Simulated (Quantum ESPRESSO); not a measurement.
# Angle-resolved view of bilayer T-SnS2, part 6 of 12

Aim: the bands that angle-resolved photoemission would see on bilayer T-SnS2, and the vacuum level.

Quantum ESPRESSO 7.5; DFT, PBEsol, plane waves, ultrasoft GBRV pseudopotentials, scalar-relativistic (the session's first sound run).

So far. Step 2 (The crystal that the slab is cut from): At this level the gap is 1.33 eV on the k-mesh of the self-consistent run, which can miss the band edges. Step 5 (Planar potential and vacuum level): The two faces' values are one reading in the middle of a slightly sloping vacuum; the faces differ by about 0.06 eV.

## Step 7: Bands by layer (continued)

Peaks of A(k,E) at the labelled points: for each region the eleven nearest the zero at most, each over 6 % of that point's highest, and the highest may be left out; weight and spread sum the levels within three half widths or 0.3 eV, so near peaks share levels. Peaks of the spectral function, the first 40 of 92 rows:

```tsv
point	weight on	E (eV)	A (1/eV)	weight near the peak	rms spread of levels (eV)
K	total	-4.06	7.798	3	0.073
K	total	-3.9	12.37	4	0.152
K	total	-3.64	7.301	5	0.244
K	total	-3.36	13.01	3	0.131
K	total	-1.22	6.483	1	0
K	total	-0.86	12.62	2	0.008
K	total	-0.44	6.437	1	0
K	total	2.58	7.696	2	0.047
K	total	2.66	7.754	2	0.047
K	top	-4.06	2.581	0.813	0.081
K	top	-3.9	3.061	1.212	0.168
K	top	-3.64	2.769	1.313	0.224
K	top	-3.36	3.025	0.856	0.139
K	top	-1.22	1.648	0.252	0
K	top	-0.86	4.274	0.676	0.003
K	top	-0.44	1.204	0.182	0
K	top	2.66	3.621	0.58	0.014
K	middle	-4.06	1.556	0.554	0.074
K	middle	-3.92	2.17	0.655	0.136
K	middle	-3.64	0.78	0.662	0.246
K	middle	-3.36	1.398	0.314	0.13
K	middle	-1.22	1.598	0.247	0
K	middle	-0.86	2.954	0.47	0.008
K	middle	-0.44	1.369	0.212	0
K	middle	2.58	1.621	0.411	0.047
K	middle	2.66	1.541	0.411	0.047
Γ	total	-4.76	6.205	1	0
Γ	total	-1.58	6.317	1	0
Γ	total	-0.64	14.9	5	0.096
Γ	total	-0.52	15.82	7	0.166
Γ	total	-0.4	9.913	9	0.204
Γ	total	-0.22	15.84	7	0.164
Γ	total	-0.12	15.1	5	0.103
Γ	total	2.26	6.22	1	0
Γ	total	3.02	6.485	1	0
Γ	total	3.66	7.411	2	0.059
Γ	total	3.76	7.198	2	0.059
Γ	top	-4.76	2.014	0.325	0
Γ	top	-1.58	1.783	0.283	0
Γ	top	-0.64	3.663	1.233	0.099
```

States with weight above 0.08 nearest the zero at K of the zone, within the window kept, -7.2 to 5.6 eV (levels that the program groups as degenerate share a row):

```tsv
E (eV)	weight, total	weight, top	weight, middle
-3.90	1.00	0.35	0.15
-3.64	1.00	0.40	0.10
-3.37	1.00	0.05	0.11
-3.36	1.00	0.40	0.10
-1.21	1.00	0.25	0.25
-0.87	1.00	0.03	0.33
-0.86	1.00	0.65	0.14
-0.43	1.00	0.18	0.21
2.56	1.00	0.01	0.22
2.66	1.00	0.57	0.20
```

States with weight above 0.08 nearest the zero at Γ of the zone, within the window kept, -7.2 to 5.6 eV (levels that the program groups as degenerate share a row):

```tsv
E (eV)	weight, total	weight, top	weight, middle
-1.57	1.00	0.28	0.24
-0.65	2.00	0.49	0.35
-0.52	2.00	0.46	0.19
-0.39	1.00	0.28	0.27
-0.23	2.00	0.89	0.18
-0.11	2.00	0.28	0.28
2.25	1.00	0.29	0.08
3.02	1.00	0.32	0.11
3.65	1.00	0.28	0.09
3.77	1.00	0.23	0.08
```

States with weight above 0.08 nearest the zero at M of the zone, within the window kept, -7.2 to 5.6 eV (levels that the program groups as degenerate share a row):

```tsv
E (eV)	weight, total	weight, top	weight, middle
-2.49	1.00	0.32	0.11
-2.45	1.00	0.24	0.28
-2.33	1.00	0.24	0.07
-2.19	1.00	0.36	0.23
-0.87	1.00	0.21	0.21
-0.53	1.00	0.30	0.16
-0.51	1.00	0.33	0.25
-0.23	1.00	0.21	0.14
1.35	1.00	0.38	0.17
1.66	1.00	0.21	0.13
```

## Step 8: With spin–orbit coupling: self-consistent run

This step: DFT, PBEsol, plane waves, norm-conserving PseudoDojo pseudopotentials, with spin-orbit coupling (Quantum ESPRESSO 7.5).

Spin–orbit coupling splits and shifts levels of heavy atoms, so the bands are solved again with spinors.

The input, scf.in:

```
&control
  calculation = 'scf'
  prefix = 'pes'
  outdir = './tmp'
  pseudo_dir = './pp'
  tprnfor = .true.
/
&system
  ibrav = 0
  nat = 6
  ntyp = 2
  ecutwfc = 72.0
  ecutrho = 288.0
  occupations = 'smearing'
  nbnd = 68
  smearing = 'fd'
  degauss = 0.00147
  noncolin = .true.
  lspinorb = .true.
/
&electrons
  conv_thr = 6e-09
  mixing_beta = 0.3
  electron_maxstep = 120
  mixing_mode = 'local-TF'
/
ATOMIC_SPECIES
S 32.0600 S.upf
Sn 118.7100 Sn.upf
CELL_PARAMETERS angstrom
 3.624150320 0.000000000 0.000000000
 -1.812075160 3.138606250 0.000000000
 0.000000000 0.000000000 24.091538590
ATOMIC_POSITIONS crystal
S 0.333333330 0.666666670 0.677951530
Sn 0.666666670 0.333333330 0.616706850
S 0.000000000 0.000000000 0.555342440
S 0.666666670 0.333333330 0.444632440
Sn 0.333333330 0.666666670 0.383360250
S 0.000000000 0.000000000 0.322020940
K_POINTS automatic
12 12 1 0 0 0
```

Command:

```bash
OMP_NUM_THREADS=1 mpirun -n 8 pw.x -nk 8 -in scf.in > scf.out
```

The log of the run:

```text
[banner, memory and clock lines left out]
Program PWSCF v.7.5 starts

          URL

     Message from routine setup:
     using ibrav=0 with symmetry is DISCOURAGED, use correct ibrav instead

     G-vector sticks info

     bravais-lattice index     =            0
     lattice parameter (alat)  =       6.8487  a.u.
     unit-cell volume          =    1849.2864 (a.u.)^3
     number of atoms/cell      =            6
     number of atomic types    =            2
     number of electrons       =        52.00
     number of Kohn-Sham states=           68
     kinetic-energy cutoff     =      72.0000  Ry
     charge density cutoff     =     288.0000  Ry
     scf convergence threshold =      6.0E-09
     mixing beta               =       0.3000
     number of iterations used =            8  local-TF  mixing
     Exchange-correlation= PBESOL
                           (   1   4  10   8   0   0   0)
     Non magnetic calculation with spin-orbit

     celldm(1)=   6.848652  celldm(2)=   0.000000  celldm(3)=   0.000000
     celldm(4)=   0.000000  celldm(5)=   0.000000  celldm(6)=   0.000000

     crystal axes: (cart. coord. in units of alat)
               a(1) = (   1.000000   0.000000   0.000000 )
               a(2) = (  -0.500000   0.866025   0.000000 )
               a(3) = (   0.000000   0.000000   6.647500 )

     reciprocal axes: (cart. coord. in units 2 pi/alat)
               b(1) = (  1.000000  0.577350 -0.000000 )
               b(2) = (  0.000000  1.154701  0.000000 )
               b(3) = (  0.000000 -0.000000  0.150432 )

     PseudoPot. # 1 for S  read from file:
     ./pp/S.upf
     Pseudo is Norm-conserving + core correction, Zval =  6.0
     Generated using ONCVPSP code by D. R. Hamann
     Using radial grid of 1146 points, 10 beta functions with:
                l(1) =   0
                l(2) =   0
                l(3) =   1
                l(4) =   1
                l(5) =   1
                l(6) =   1
                l(7) =   2
                l(8) =   2
                l(9) =   2
               l(10) =   2

     PseudoPot. # 2 for Sn read from file:
     ./pp/Sn.upf
     Pseudo is Norm-conserving + core correction, Zval = 14.0
     Generated using ONCVPSP code by D. R. Hamann
     Using radial grid of 1648 points, 10 beta functions with:
                l(1) =   0
                l(2) =   0
                l(3) =   1
                l(4) =   1
                l(5) =   1
                l(6) =   1
                l(7) =   2
                l(8) =   2
                l(9) =   2
               l(10) =   2

     atomic species   valence    mass     pseudopotential
     S                 6.00    32.06000     S ( 1.00)
     Sn               14.00   118.71000     Sn( 1.00)

      6 Sym. Ops. (no inversion) found

   Cartesian axes

     site n.     atom                  positions (alat units)
         1        S      tau(   1) = (  -0.0000000   0.5773503   4.5066827  )
         2        Sn     tau(   2) = (   0.5000000   0.2886751   4.0995587  )
         3        S      tau(   3) = (   0.0000000   0.0000000   3.6916388  )
         4        S      tau(   4) = (   0.5000000   0.2886751   2.9556941  )
         5        Sn     tau(   5) = (  -0.0000000   0.5773503   2.5483872  )
         6        S      tau(   6) = (   0.0000000   0.0000000   2.1406341  )

     number of k points=    19  Fermi-Dirac smearing, width (Ry)=  0.0015
                       cart. coord. in units 2pi/alat
        k(    1) = (   0.0000000   0.0000000   0.0000000), wk =   0.0069444
        k(    2) = (   0.0000000   0.0962250   0.0000000), wk =   0.0416667
        k(    3) = (   0.0000000   0.1924501   0.0000000), wk =   0.0416667
        k(    4) = (   0.0000000   0.2886751   0.0000000), wk =   0.0416667
        k(    5) = (   0.0000000   0.3849002   0.0000000), wk =   0.0416667
        k(    6) = (   0.0000000   0.4811252   0.0000000), wk =   0.0416667
        k(    7) = (   0.0000000  -0.5773503   0.0000000), wk =   0.0208333
        k(    8) = (   0.0833333   0.1443376   0.0000000), wk =   0.0416667
        k(    9) = (   0.0833333   0.2405626   0.0000000), wk =   0.0833333
        k(   10) = (   0.0833333   0.3367877   0.0000000), wk =   0.0833333
        k(   11) = (   0.0833333   0.4330127   0.0000000), wk =   0.0833333
        k(   12) = (   0.0833333   0.5292377   0.0000000), wk =   0.0833333
        k(   13) = (   0.1666667   0.2886751   0.0000000), wk =   0.0416667
        k(   14) = (   0.1666667   0.3849002   0.0000000), wk =   0.0833333
        k(   15) = (   0.1666667   0.4811252   0.0000000), wk =   0.0833333
        k(   16) = (   0.1666667   0.5773503   0.0000000), wk =   0.0416667
        k(   17) = (   0.2500000   0.4330127   0.0000000), wk =   0.0416667
        k(   18) = (   0.2500000   0.5292377   0.0000000), wk =   0.0833333
        k(   19) = (   0.3333333   0.5773503   0.0000000), wk =   0.0138889

     Dense  grid:   152783 G-vectors     FFT dimensions: (  40,  40, 250)

     Initial potential from superposition of free atoms

     starting charge      51.9970, renormalised to      52.0000

     negative rho (up, down):  3.239E-05 0.000E+00
     Starting wfcs are   68 randomized atomic wfcs

     per-process dynamical memory:   381.3 Mb

     Self-consistent Calculation

     iteration #  1     ecut=    72.00 Ry     beta= 0.30
     Davidson diagonalization with overlap
     ethr =  1.00E-02,  avg # of iterations =  4.3

     Threshold (ethr) on eigenvalues was too large:
     Diagonalizing with lowered threshold

     Davidson diagonalization with overlap
     ethr =  4.62E-04,  avg # of iterations =  1.7

     total energy              =    -402.70988274 Ry
     estimated scf accuracy    <       0.23255832 Ry

     iteration #  2     ecut=    72.00 Ry     beta= 0.30
     Davidson diagonalization with overlap
     ethr =  4.47E-04,  avg # of iterations =  1.0

     negative rho (up, down):  3.006E-06 0.000E+00

     total energy              =    -402.65467011 Ry
     estimated scf accuracy    <       0.12847271 Ry

     iteration #  3     ecut=    72.00 Ry     beta= 0.30
     Davidson diagonalization with overlap
     ethr =  2.47E-04,  avg # of iterations =  3.3

     total energy              =    -402.67586684 Ry
     estimated scf accuracy    <       0.00336339 Ry

     iteration #  4     ecut=    72.00 Ry     beta= 0.30
     Davidson diagonalization with overlap
     ethr =  6.47E-06,  avg # of iterations = 10.5

     total energy              =    -402.67564901 Ry
     estimated scf accuracy    <       0.00132046 Ry

     iteration #  5     ecut=    72.00 Ry     beta= 0.30
[...]
Davidson diagonalization with overlap
     ethr =  4.94E-08,  avg # of iterations =  2.0

     negative rho (up, down):  4.051E-05 0.000E+00

     total energy              =    -402.67582724 Ry
     estimated scf accuracy    <       0.00000412 Ry

     iteration # 10     ecut=    72.00 Ry     beta= 0.30
     Davidson diagonalization with overlap
     ethr =  7.92E-09,  avg # of iterations =  2.0

     negative rho (up, down):  9.937E-05 0.000E+00

     total energy              =    -402.67582733 Ry
     estimated scf accuracy    <       0.00000331 Ry

     iteration # 11     ecut=    72.00 Ry     beta= 0.30
     Davidson diagonalization with overlap
     ethr =  6.36E-09,  avg # of iterations =  2.0

     negative rho (up, down):  1.475E-04 0.000E+00

     total energy              =    -402.67582838 Ry
     estimated scf accuracy    <       0.00000143 Ry

     iteration # 12     ecut=    72.00 Ry     beta= 0.30
     Davidson diagonalization with overlap
     ethr =  2.75E-09,  avg # of iterations =  2.0

     negative rho (up, down):  7.074E-05 0.000E+00

     total energy              =    -402.67582780 Ry
     estimated scf accuracy    <       0.00000064 Ry

     iteration # 13     ecut=    72.00 Ry     beta= 0.30
     Davidson diagonalization with overlap
     ethr =  1.24E-09,  avg # of iterations =  2.0

     negative rho (up, down):  4.136E-06 0.000E+00

     total energy              =    -402.67582733 Ry
     estimated scf accuracy    <       0.00000061 Ry

     iteration # 14     ecut=    72.00 Ry     beta= 0.30
     Davidson diagonalization with overlap
     ethr =  1.17E-09,  avg # of iterations =  2.0

     negative rho (up, down):  9.439E-06 0.000E+00

     total energy              =    -402.67582742 Ry
     estimated scf accuracy    <       0.00000021 Ry

     iteration # 15     ecut=    72.00 Ry     beta= 0.30
     Davidson diagonalization with overlap
     ethr =  4.06E-10,  avg # of iterations =  2.0

     total energy              =    -402.67582742 Ry
     estimated scf accuracy    <       0.00000004 Ry

     iteration # 16     ecut=    72.00 Ry     beta= 0.30
     Davidson diagonalization with overlap
     ethr =  7.38E-11,  avg # of iterations =  2.0

     negative rho (up, down):  4.910E-07 0.000E+00

     total energy              =    -402.67582746 Ry
     estimated scf accuracy    <          8.2E-09 Ry

     iteration # 17     ecut=    72.00 Ry     beta= 0.30
     Davidson diagonalization with overlap
     ethr =  1.57E-11,  avg # of iterations =  2.0

     End of self-consistent calculation

          k = 0.0000 0.0000 0.0000 ( 19143 PWs)   bands (ev):

   -21.5411 -21.5411 -21.5061 -21.5061 -21.5055 -21.5055 -21.4696 -21.4696
   -20.5258 -20.5258 -20.4903 -20.4903 -20.4734 -20.4734 -20.4666 -20.4666
   -20.4370 -20.4370 -20.4302 -20.4302 -13.9654 -13.9654 -13.8049 -13.8049
   -12.1969 -12.1969 -11.8852 -11.8852  -5.6676  -5.6676  -4.8926  -4.8926
    -1.6990  -1.6990  -0.8351  -0.8351  -0.7434  -0.7434  -0.7002  -0.7002
    -0.5670  -0.5670  -0.4838  -0.4838  -0.3776  -0.3776  -0.3270  -0.3270
    -0.2607  -0.2607  -0.2144  -0.2144   2.1257   2.1257   2.8934   2.8934
     3.5070   3.5070   3.6138   3.6138   4.9928   4.9928   5.0911   5.0911
     5.3731   5.3731   5.4819   5.4819

          k = 0.0000 0.0962 0.0000 ( 19062 PWs)   bands (ev):

   -21.5402 -21.5402 -21.5067 -21.5067 -21.5047 -21.5047 -21.4701 -21.4701
   -20.5245 -20.5245 -20.4891 -20.4890 -20.4759 -20.4759 -20.4653 -20.4653
   -20.4396 -20.4396 -20.4289 -20.4289 -13.8851 -13.8850 -13.7250 -13.7250
   -12.1330 -12.1330 -11.8262 -11.8261  -5.6463  -5.6462  -4.9385  -4.9384
    -1.7582  -1.7569  -1.3687  -1.3592  -1.2221  -1.2181  -1.0052  -1.0009
    -0.8800  -0.8788  -0.7361  -0.7339  -0.5591  -0.5585  -0.3349  -0.3316
    -0.2950  -0.2926  -0.1545  -0.1542   2.5180   2.5193   2.9884   2.9926
     3.9071   3.9155   4.0294   4.0299   5.0397   5.0448   5.1106   5.1124
     5.4639   5.4647   5.5457   5.5467

          k = 0.0000 0.1925 0.0000 ( 19048 PWs)   bands (ev):

[...]
5.8397   5.8403   5.9450   5.9490

          k = 0.0000 0.2887 0.0000 ( 19056 PWs)   bands (ev):

[...]
6.1972   6.2145   6.3855   6.3890

          k = 0.0000 0.3849 0.0000 ( 19094 PWs)   bands (ev):

[...]
6.2245   6.2380   6.5279   6.5304

          k = 0.0000 0.4811 0.0000 ( 19100 PWs)   bands (ev):

[...]
6.1379   6.1523   6.4066   6.4372

          k = 0.0000-0.5774 0.0000 ( 19094 PWs)   bands (ev):

[...]
6.0842   6.0842   6.2650   6.2650

          k = 0.0833 0.1443 0.0000 ( 19073 PWs)   bands (ev):

[...]
5.7283   5.8217   5.8494   5.8989

          k = 0.0833 0.2406 0.0000 ( 19076 PWs)   bands (ev):

[...]
6.0772   6.1161   6.2192   6.3516

          k = 0.0833 0.3368 0.0000 ( 19086 PWs)   bands (ev):

[...]
6.2331   6.2849   6.4522   6.5453

          k = 0.0833 0.4330 0.0000 ( 19110 PWs)   bands (ev):

[...]
6.2477   6.3143   6.4309   6.5191

          k = 0.0833 0.5292 0.0000 ( 19091 PWs)   bands (ev):

[...]
6.2353   6.2739   6.3158   6.4736

          k = 0.1667 0.2887 0.0000 ( 19079 PWs)   bands (ev):

[...]
6.1660   6.2076   6.4919   6.5891

          k = 0.1667 0.3849 0.0000 ( 19080 PWs)   bands (ev):

[...]
6.4929   6.5471   6.5723   6.6873

          k = 0.1667 0.4811 0.0000 ( 19074 PWs)   bands (ev):

[...]
6.3195   6.3570   6.5756   6.7224

          k = 0.1667 0.5774 0.0000 ( 19062 PWs)   bands (ev):

[...]
6.1792   6.2451   6.5567   6.7601

          k = 0.2500 0.4330 0.0000 ( 19049 PWs)   bands (ev):

[...]
6.7920   6.8001   6.9213   6.9358

          k = 0.2500 0.5292 0.0000 ( 19057 PWs)   bands (ev):

[...]
6.9939   7.0045   7.1176   7.1852

          k = 0.3333 0.5774 0.0000 ( 19023 PWs)   bands (ev):

   -21.5280 -21.5280 -21.5180 -21.5180 -21.4926 -21.4923 -21.4815 -21.4814
   -20.5152 -20.5151 -20.5054 -20.5054 -20.4790 -20.4787 -20.4700 -20.4695
   -20.4407 -20.4407 -20.4045 -20.4044 -11.4249 -11.4064 -11.3979 -11.3790
   -11.3671 -11.3478 -11.3311 -11.3122  -7.3012  -7.3011  -7.2637  -7.2635
    -4.2099  -4.1936  -4.1261  -4.0332  -4.0168  -3.9871  -3.7798  -3.7667
    -3.5458  -3.4778  -3.4747  -3.4415  -1.3443  -1.3302  -0.9997  -0.9900
    -0.9826  -0.9744  -0.5619  -0.5526   2.4383   2.4409   2.5319   2.5342
     5.4387   5.4727   5.6303   5.7789   5.8456   5.9351   6.4121   6.4442
     7.3917   7.4146   7.4906   7.4943

     the Fermi energy is     0.3354 ev

!    total energy              =    -402.67582746 Ry
     estimated scf accuracy    <          7.9E-10 Ry
     smearing contrib. (-TS)   =      -0.00000000 Ry
     internal energy E=F+TS    =    -402.67582746 Ry

     The total energy is F=E-TS. E is the sum of the following terms:
     one-electron contribution =   -2168.75290507 Ry
     hartree contribution      =    1100.37693907 Ry
     xc contribution           =    -112.56957990 Ry
     ewald contribution        =     778.26971844 Ry

     convergence has been achieved in  17 iterations

     Forces acting on atoms (cartesian axes, Ry/au):

     atom    1 type  1   force =     0.00000000    0.00000000    0.00412951
     atom    2 type  2   force =     0.00000000    0.00000000    0.00262573
     atom    3 type  1   force =     0.00000000   -0.00000000   -0.00089006
     atom    4 type  1   force =     0.00000000    0.00000000    0.00102950
     atom    5 type  2   force =     0.00000000    0.00000000   -0.00276792
     atom    6 type  1   force =     0.00000000   -0.00000000   -0.00412675

     Total force =     0.007106     Total SCF correction =     0.000061

     XML data file, charge density, pseudopotentials, collected wavefunctions

                                        0.00s GPU  (     178 calls)
```

Elapsed: 4.4 min, on 8 MPI ranks of Arm Neoverse V2, shared host; 35 min of CPU time.

Numbers from this step:

```
free energy       : -5478.6837 eV
Fermi energy      : 0.3354 eV
gap on the k-mesh : 1.351 eV
```

## Step 9: With spin–orbit coupling: planar potential

pp.x writes the bare plus Hartree potential and average.x takes its planar mean, whose flat part in the vacuum is the vacuum level.

The input, pp.in:

```
&inputpp
  prefix = 'pes'
  outdir = './tmp'
  filplot = 'v.dat'
  plot_num = 11
/
```

The input, average.in:

```
1
v.dat
1.0
400
3
3.779
```

Command:

```bash
OMP_NUM_THREADS=1 pp.x -in pp.in > pp.out
OMP_NUM_THREADS=1 average.x < average.in > average.out
```

The log of the run:

```text
[banner, memory and clock lines left out]
Program POST-PROC v.7.5 starts

          URL

     ./tmp/pes.save/

     IMPORTANT: XC functional enforced from input :
     Exchange-correlation= PBESOL
                           (   1   4  10   8   0   0   0)
     Any further DFT definition will be discarded
     Please, verify this is what you really want

     G-vector sticks info

     Calling punch_plot, plot_num =  11
     Writing data to file  v.dat
     Message from routine chdens:
     namelist plot not found or invalid, exiting
```

Wall time 1.6 s (1 MPI rank).

Numbers from this step:

```yaml
ionisation_potential_upper_face: 6.647 eV
upper_vacuum_level_less_the_lowest_empty_level_kohn_sham_affinity: 5.296 eV
ionisation_potential_lower_face: 6.647 eV
```

The planar mean, electrostatic potential oscillates, so the rows of the table below give means over windows of 1.84 Å about each position, cut where the curve ends. Its maxima inside the range that stand out by 2 % of the span (Å: eV): 8.4: -4.47, 10.1: -4.51, 12.0: 5.48, 14.0: -4.52, 15.7: -4.54. Its minima: 7.8: -9.18, 9.2: -12.7, 10.7: -9.25, 13.4: -9.28, 14.9: -12.7, 16.3: -9.23.

From the valence-band maximum. The planar mean, electrostatic potential by z; means over each step:

z (Å), planar mean, electrostatic potential (eV) and a bar from the least value:
```
     0.92        6.6 ##############################
     2.76        6.7 ##############################
     4.60        6.7 ##############################
     6.44        4.7 ##########################
     8.28       -7.6 #
    10.12       -8.0 #
    11.96        2.9 #######################
    13.80       -7.1 ###
    15.64       -8.3 
    17.48        3.6 ########################
    19.32        6.6 ##############################
    21.16        6.6 ##############################
    23.00        6.6 ##############################
```

The two faces' values are one reading in the middle of a slightly sloping vacuum; the faces differ by about 0.06 eV.

[end of part 6 of 12]

[Logs are printed without paths, hosts, clocks, repeated set-up lines and the standing remarks that a program may print on its own settings, such as how far it seeks lower states.]

[Hosts, paths, dates, database ids (printed as entryN), source tags and the programs' standing remarks are cut or masked in the printed files.]

[Maps of the electrostatic potential energy from the unnamed code leave out the sawtooth potential of an applied field or a dipole correction, so their vacuum need not be flat; work functions include it.]
